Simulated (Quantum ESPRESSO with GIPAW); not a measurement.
# MgF2: how strain moves the 25Mg line

GIPAW runs (PBEsol, plane-wave PAW from pslibrary 1.0.0 recipes, cutoffs 65 and 390 Ry, one 4×4×6 mesh for all shielding runs; Quantum ESPRESSO with GIPAW, a patched development version; no spin-orbit coupling, no macroscopic shape term) on MgF2, space group Pnnm before straining. The cell below is strained equally along all axes, and the atoms are relaxed in pw.x at each strain, zero included.

```
Mg F
1.0
     4.64398    0.00000    0.00000
     0.00000    4.73495    0.00000
     0.00000    0.00000    3.09233
Mg F
2 4
Cartesian
  0.0000 0.0000 0.0000
  2.3220 2.3675 1.5462
  3.2397 3.2879 0.0000
  1.4043 1.4470 0.0000
  0.9177 3.8145 1.5462
  3.7263 0.9205 1.5462
```

The cell is a computed entry of the Materials Project; it need not be the form that is stable at ambient conditions.

The bonds are those of Mg (atom 1; MgF6). One row is withheld.

| strain (%) | mean bond (Å) | σ_iso Mg (ppm) | σ_iso F (ppm) | span Mg (ppm) |
| --- | --- | --- | --- | --- |
| -2 | 1.9792 | 555.43 | 346.78 | 14.4 |
| -1.5 | 1.9891 | 557.41 | 347.91 | 14.5 |
| -1 | 1.9989 | 559.36 | 349.02 | 14.7 |
| 0 | 2.0187 | 563.16 | 351.18 | 14.9 |
| +0.5 | 2.0288 | ? | ? | ? |
| +1 | 2.0384 | 566.79 | 353.23 | 15.2 |
| +2 | 2.0580 | 570.28 | 355.19 | 15.6 |

**Task.** Fit σ_iso of Mg against strain, judge whether a straight line is enough, and predict the withheld row at +0.5 %.

1. With n = 6: Σx = -1.500, Σy = 3372.43, Σx² = 12.2500, Σxy = -798.985.

2. Slope b = (nΣxy − ΣxΣy)/(nΣx² − (Σx)²) = 3.72 ppm per %, intercept a = (Σy − bΣx)/n = 563.00 ppm.

3. Residuals (run less line), in the order of the table: -0.14, -0.02, +0.08, +0.16, +0.07, -0.15 ppm. They bend in one sense; the largest is 1.1 % of the range of σ, so a line serves for most purposes and a parabola takes up the rest: σ = 563.15 + 3.714 x − 0.075 x², with residuals of 0.01 ppm or less.

4. At +0.5 % (inside the fitted range) the line gives 564.86 ppm and the parabola 564.99 ppm.

5. The run gives:

| strain (%) | mean bond (Å) | σ_iso Mg (ppm) | σ_iso F (ppm) | span Mg (ppm) |
| --- | --- | --- | --- | --- |
| +0.5 | 2.0288 | 565.02 | 352.24 | 14.9 |

Prediction less run: the line misses by -0.16 ppm, the parabola by -0.03 ppm. By the parabola, a strain of +1 % changes σ of Mg by +3.64 ppm and one of −1 % by -3.79 ppm; the mean slope is +3.72 ppm per %, or 1.9 ppm for 0.01 Å of mean bond length. The shift moves the opposite way, scaled by the slope of a reference line. Over the table σ of F goes from 346.78 to 355.19 ppm. Zero strain is the database's lattice with relaxed atoms, not this functional's rest cell, and neither cutoff nor mesh was tested for the slopes. The omitted shape term, common to all sites, changes with strain too. This build of gipaw.x prints that it is not audited and that its numbers are no references by themselves. The relaxations ran on cheaper settings and stop at small residual forces, which adds noise that small residuals can't be told from. 25Mg is quadrupolar, so a real line also moves with the field gradient, which is not computed here.

Wall times in the study that this comes from, which may hold more runs than are used here (PBEsol, MgF2, 6 atoms, k-mesh 4×4×6, cutoff 65 Ry), all on 4 MPI ranks of Arm Neoverse V1, shared host:

| program | run | runs | wall time |
| --- | --- | --- | --- |
| Quantum ESPRESSO's pw.x | SCF | 7 | 17 to 18 s each |
| Quantum ESPRESSO's gipaw.x | NMR shieldings | 7 | 6.2 to 6.5 min each |

Each time is that of one step. Some steps read the files of earlier runs, which need not all be listed here.

[Banner, clock, file and message-heading lines were taken out of the pw.x and gipaw.x logs.]

[Logs are printed without paths, hosts, clocks, repeated set-up lines and the standing remarks that a program may print on its own settings, such as how far it seeks lower states.]

[Hosts, paths, dates, database ids (printed as entryN), source tags and the programs' standing remarks are cut or masked in the printed files.]

[This study's Quantum ESPRESSO runs used a patched development version (8.0dev).]
